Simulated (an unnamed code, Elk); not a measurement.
# Second-order optical response of BaSrNCl (model structure)

Aim: the second-order susceptibility of BaSrNCl (model structure), which has no centre of inversion. The cell was made here by substitution or stacking, whether or not such a phase is known. It was built so: 1 of the 2 Ba atoms of the cell replaced by Sr in the R-3m structure of Ba2NCl. The cell is first relaxed with the unnamed code.

Method: DFT, LDA, all-electron APW+lo, Dirac cores, scalar-relativistic bands, independent-particle optical response without local fields, in Elk 11.2.3 (patched build).

### Step 1. The structure

The structure is trigonal, space group R3m (No. 160). The conventional cell has a = 4.009 Å, b = 4.009 Å, c = 22.259 Å, α = 90.00°, β = 90.00°, γ = 120.00°. Nearest to Ba lie 3 N at 2.73 Å and 3 Cl at 3.24 Å. Nearest to Sr lie 3 N at 2.73 Å and 3 Cl at 3.24 Å. Nearest to Cl lie 3 Ba at 3.24 Å and 3 Sr at 3.24 Å. N has 3 Sr at 2.73 Å and 3 Ba at 2.73 Å nearest. 1 of the 2 Ba atoms of the cell replaced by Sr in the R-3m structure of Ba2NCl. Farther neighbours and most contacts between anions are not listed.

### Step 2. Relaxation

Spectra hang on bond lengths, so the cell is first brought to its minimum.

This step: DFT, LDA, plane-wave PAW, default files, scalar-relativistic, relaxation (unnamed code).

input.yaml

```yaml
crystal:
  lattice:
    - [2.00445603, 1.15727323, 7.41964472]
    - [-2.00445603, 1.15727323, 7.41964472]
    - [0.0, -2.31454646, 7.41964472]
  atoms:
    - { symbol: Ba, position: [0.23145582, 0.23145582, 0.23145582] }
    - { symbol: Sr, position: [0.76854418, 0.76854418, 0.76854418] }
    - { symbol: Cl, position: [0.0, 0.0, 0.0] }
    - { symbol: "N", position: [0.5, 0.5, 0.5] }
kpoints:
  mp_grid: { grid: [7, 7, 7] }
scf:
  occupations: { method: fermi_dirac, width: 0.05 }
hamiltonian:
  xc: lda
output:
  forces: true
  stress: true
relax:
  f_tol: 0.02
  max_steps: 50
  cell: {}
```

Run with:

```
> dft run input.yaml --threads 2 --pin off --max-ram 5120MiB --backend cpu --events-out ev --progress --plain --runs-dir out
```

Numbers of over 12 decimals in the logs are rounded to 6 here.

Log:

```text
[...]
cell:  # Å, volume = 93.9777 Å³
    - [1.939707, 1.119890, 7.210445]
    - [-1.939707, 1.119890, 7.210445]
    - [-1.3844783144840986e-17, -2.239780, 7.210445]
  atoms:
    - { symbol: Ba, position: [0.229492, 0.229492, 0.229492] }
    - { symbol: Sr, position: [0.766868, 0.766868, 0.766868] }
    - { symbol: Cl, position: [0.00766358, 0.00766358, 0.00766358] }
    - { symbol: N, position: [0.495976, 0.495976, 0.495976] }
[key lines of the parts left out:]
SCF converged after 5 iterations
Free energy (F): -10647.837580 eV
Fermi energy:    8.920718 eV
P = ⅓ Tr σ = 0.0023 GPa (0.023 kbar)
```

Run time: 34 s. Hardware: 2 threads of Arm Neoverse V2, shared host; peak memory 0.39 GiB.

Step by step:

```csv
step,energy less that of the first step (eV),largest force component (eV/Å),pressure (GPa),volume (Å³)
1,0.0000,0.5586,-4.19,103.27
2,0.1532,2.3926,3.82,92.09
3,-0.1699,0.3629,-2.33,98.12
4,-0.2166,0.0760,0.98,92.65
5,-0.2193,0.0264,-0.20,94.41
6,-0.2214,0.0195,0.02,94.10
7*,-0.2167,0.0198,-0.06,94.10
8,-0.2169,0.0056,0.00,93.98
9*,-0.2168,0.0056,0.00,93.98
```

Relaxation steps marked * repeat the geometry before them on a plane-wave basis chosen anew for their cell, so energy and pressure can jump there. Relaxation step 2 was tried and not accepted.

Forces are held to the 6 operations that the run works with; a distortion that breaks them can't arise in this run.

```csv
"conventional cell, symmetrised",before,after,change
a (Å),4.009,3.879,-3.2 %
b (Å),4.009,3.879,-3.2 %
c (Å),22.259,21.631,-2.8 %
volume (Å³/atom),25.82,23.49,-9.0 %
```

The atoms that moved most (Å, as changes of fractional coordinates times the final cell):

```csv
atom,dx,dy,dz,length
Cl3,0.000,0.000,0.166,0.166
N4,0.000,0.000,-0.087,0.087
Ba1,0.000,0.000,-0.042,0.042
Sr2,0.000,0.000,-0.036,0.036
```

Final coordinates:

```xyz
4
Lattice="1.9397 1.1199 7.2104 -1.9397 1.1199 7.2104 0.0000 -2.2398 7.2104" Properties=species:S:1:pos:R:3 pbc="T T T"
Ba    0.0000    0.0000    4.9642
Sr    0.0000    0.0000   16.5884
Cl    0.0000    0.0000    0.1658
N     0.0000    0.0000   10.7286
```

The relaxation ends with a largest force component of 0.0056 eV/Å and a pressure of 0.00 GPa.

### Step 3. Ground state

First the ground state: is it a metal or has it a gap?

This step: DFT, LDA, all-electron APW+lo, Dirac cores, scalar-relativistic bands, ground state (Elk 11.2.3 (patched build)).

elk.in

```
tasks
  0
  120

xctype
  3

nempty
  8

lorbcnd
  .true.

rgkmax
  7.0

swidth
  0.0018375

maxscl
  100

epsengy
  1e-05

sppath
  './'

avec
  3.6655146333 2.1162858602 13.6257657366
  -3.6655146333 2.1162858602 13.6257657366
  0.0000000000 -4.2325717205 13.6257657366

atoms
  4
  'Ba.in'
  1
  0.2294922583 0.2294922583 0.2294922583   0.000 0.000 0.000
  'Sr.in'
  1
  0.7668683198 0.7668683198 0.7668683198   0.000 0.000 0.000
  'Cl.in'
  1
  0.0076635765 0.0076635765 0.0076635765   0.000 0.000 0.000
  'N.in'
  1
  0.4959758454 0.4959758454 0.4959758454   0.000 0.000 0.000

ngridk
  6 6 6

vkloff
  0.0500 0.1500 0.2500
```

Run with:

```
> OMP_NUM_THREADS=2 elk
```

Log:

```text
┌─────────────────────────┐
│ Elk code version 11.2.3 │
└─────────────────────────┘

All units are atomic (Hartree, Bohr, etc.)

┌─────────────────────────────────────────────────┐
│ Ground-state run starting from atomic densities │
└─────────────────────────────────────────────────┘

Lattice vectors :
   3.665514633       2.116285860       13.62576574
  -3.665514633       2.116285860       13.62576574
   0.000000000      -4.232571721       13.62576574

Reciprocal lattice vectors :
  0.8570672792      0.4948280244      0.1537084332
[...]
interstitial                :    6.064133470
 muffin-tins (core leakage)
  species : 1 (Ba)
[...]
species : 2 (Sr)
[...]
species : 3 (Cl)
   atom 1                    :    15.66948879     (  0.7725014287E-05)
  species : 4 (N)
   atom 1                    :    6.337940577     ( -0.4231680268E-05)
 total in muffin-tins        :    111.9358665
 total calculated charge     :    117.9988528
 total charge                :    118.0000000
 error                       :   0.1147180140E-02

┌──────────────────────────────┐
│ Self-consistent loop stopped │
└──────────────────────────────┘

Wrote STATE.OUT
[key lines of the parts left out:]
total energy                :     -11824.108072843
```

This step gave:

* total energy: -11824 Ha
* Fermi energy: 6.424 eV
* DOS at the Fermi level: 7.21e-6 states/eV/cell
* gap on the k-mesh: 1.343 eV
* direct gap on the mesh: 1.351 eV

There is a gap, 1.34 eV on this mesh (points off the mesh can give less).

### Step 4. Independent particles

With the density converged, the vertical transitions are summed over the zone.

This step: DFT, LDA, all-electron APW+lo, Dirac cores, scalar-relativistic bands, independent-particle optical response without local fields (Elk 11.2.3 (patched build)).

Edit elk.in of step 3 so:

```diff
@@ -1,4 +1,7 @@
 tasks
-  0
-  120
+  121
+
+optcomp
+  1 1
+  3 3
 
@@ -17,9 +20,7 @@
 swidth
-  0.0018375
+  0.0073499
 
-maxscl
-  100
-
-epsengy
-  1e-05
+wplot
+  400 100 0
+  0.0 0.73499
```

Run with:

```
> OMP_NUM_THREADS=2 elk
```

Log:

```text
┌─────────────────────────────────┐
│ Elk code version 11.2.3 started │
└─────────────────────────────────┘

┌────────────────────┐
│ Current task : 121 │
└────────────────────┘

Info(findsymcrys): atomic basis shift (lattice) :
  0.7705077417      0.7705077417      0.7705077417
See GEOMETRY.OUT for new atomic positions

Info(dielectric):
 dielectric tensor written to EPSILON_ij.OUT
 optical conductivity written to SIGMA_ij.OUT
 for components
  i = 1, j = 1
  i = 3, j = 3

┌──────────────────┐
│ Elk code stopped │
└──────────────────┘
```

Numbers from this step:

| Property | Result |
| --- | --- |
| electronic dielectric constant ε∞, mean over x, y and z (by symmetry where fewer were run) | 5.705 |

The Im ε has structure finer than the step of the table below, so its rows give means over 1 eV, whole bins alone (the curve runs from 0 to 17.7 eV). Peaks (eV: height): E ∥ x 3.8: 4.53, 5.1: 4.58, 13.9: 2.01; E ∥ z 3.8: 3.64, 7.1: 4.88, 8.8: 4.93, 17.3: 2.36.

Sum at mesh points, not converged in k; values under the direct gap are tails of Lorentzian lines. Table of Im ε by photon energy; means over each step:

```csv
photon energy (eV),E ∥ x,E ∥ z
1,0.224,0.185
2,1.41,1.48
3,3.35,2.85
4,4.13,3.47
5,4.34,3.12
6,3.87,3.48
7,3.44,4.31
8,3.23,3.81
9,2.99,4.49
10,2.55,2.87
11,2.23,2.10
12,1.88,1.37
13,1.62,1.08
14,1.82,1.33
15,1.53,1.38
16,1.74,1.78
17,1.61,2.19
```

### Step 5. Second-harmonic generation with scissors of 0.5 eV

The second-order response, which needs sums over three bands.

This step: DFT, LDA, all-electron APW+lo, Dirac cores, scalar-relativistic bands, independent-particle second-harmonic generation (Elk 11.2.3 (patched build)).

Edit elk.in of step 4 so:

```diff
@@ -1,7 +1,9 @@
 tasks
-  121
+  125
 
 optcomp
-  1 1
-  3 3
+  1 1 2
+  1 1 3
+  3 1 1
+  3 3 3
 
@@ -20,7 +22,10 @@
 swidth
-  0.0073499
+  0.0036749
 
 wplot
-  400 100 0
-  0.0 0.73499
+  240 100 0
+  0.0 0.2205
+
+scissor
+  0.018375
```

Run with:

```
> OMP_NUM_THREADS=2 elk
```

Log:

```text
┌─────────────────────────────────┐
│ Elk code version 11.2.3 started │
└─────────────────────────────────┘

┌────────────────────┐
│ Current task : 125 │
└────────────────────┘

Info(findsymcrys): atomic basis shift (lattice) :
  0.7705077417      0.7705077417      0.7705077417
See GEOMETRY.OUT for new atomic positions

Info(nonlinopt):
 Following the convention in Phys. Rev. B 48, 11705 (1993) and
 Phys. Rev. B 53, 10751 (1996), the second-order response
 functions χ_II(-2ω;ω,ω), η_II(-2ω;ω,ω) and i/2ω σ_II(-2ω;ω,ω)
 were written to the files CHI_II_2WWW_abc.OUT,
 ETA_II_2WWW_abc.OUT and SIGMA_II_2WWW_abc.OUT, respectively

 The total second-order response function χ(-2ω;ω,ω) was
 written to the file CHI_2WWW_abc.OUT

 This was done for Cartesian components :
  a = 1, b = 1, c = 2
  a = 1, b = 1, c = 3
  a = 3, b = 1, c = 1
  a = 3, b = 3, c = 3

┌──────────────────┐
│ Elk code stopped │
└──────────────────┘
```

Read-outs, printed or worked out from the files:

- largest chi(2) component at low energy: 48.81 pm/V
- largest chi(2) at a resonance: 245.2 pm/V

Sum at mesh points, not converged in k. |χ(2)(−2ω;ω,ω)| against pump photon energy:

```csv
pump photon energy (eV),xxy (pm/V),xxz (pm/V),zxx (pm/V),zzz (pm/V)
0.5,54.2,49.7,48.2,8.86
1.0,74.5,75.6,74.1,19.8
1.5,160,161,106,53.0
2.0,190,140,38.9,25.4
2.5,158,75.8,150,12.8
3.0,142,112,99.8,120
3.5,117,81.8,87.2,198
4.0,98.5,75.8,138,128
4.5,49.4,68.6,54.4,138
5.0,48.5,77.6,63.6,30.7
5.5,34.5,43.6,11.8,73.5
```

### Step 6. Results

```json
{"electronic dielectric constant ε∞, mean over x, y and z (by symmetry where fewer were run) (independent particles)": "5.70", "largest chi(2) component at low energy (second-harmonic generation with scissors of 0.5 eV, xxy)": "48.8 pm/V"}
```

**Reading.** The largest component at low energy is 48.8 pm/V with a scissors shift of 0.5 eV; the highest resonance of the components run reaches 245 pm/V on the program's fine grid, a height that hangs on mesh and broadening. Excitons and phonon-assisted transitions are missing, and so are local fields; LDA gaps are as a rule too small, which pulls the onset down and ε∞ up. Spin-orbit coupling is left out although heavy atoms are present. The curves end at 18 eV, about where the summed bands run out. In the base run the sum runs over mesh points 0.32 Å⁻¹ apart with no interpolation, so peaks are partly noise of the mesh, and static values can be far off. The mesh is shifted off Γ, so gaps read from it can miss the band edges. These are independent-particle sums without local fields or excitons; the scissors shift is typed, and χ(2) falls as the gap grows. The shifted mesh holds no −k partners, which leaves spurious terms in χ(2) at low energy. Second-order sums converge slowly in k, and this mesh is coarse, so single components can be off by a large factor.

[Machine, clock and banner lines and Python warnings are left out of the logs.]

[Logs are printed without paths, hosts, clocks, repeated set-up lines and the standing remarks that a program may print on its own settings, such as how far it seeks lower states.]

[Hosts, paths, dates, database ids (printed as entryN), source tags and the programs' standing remarks are cut or masked in the printed files.]
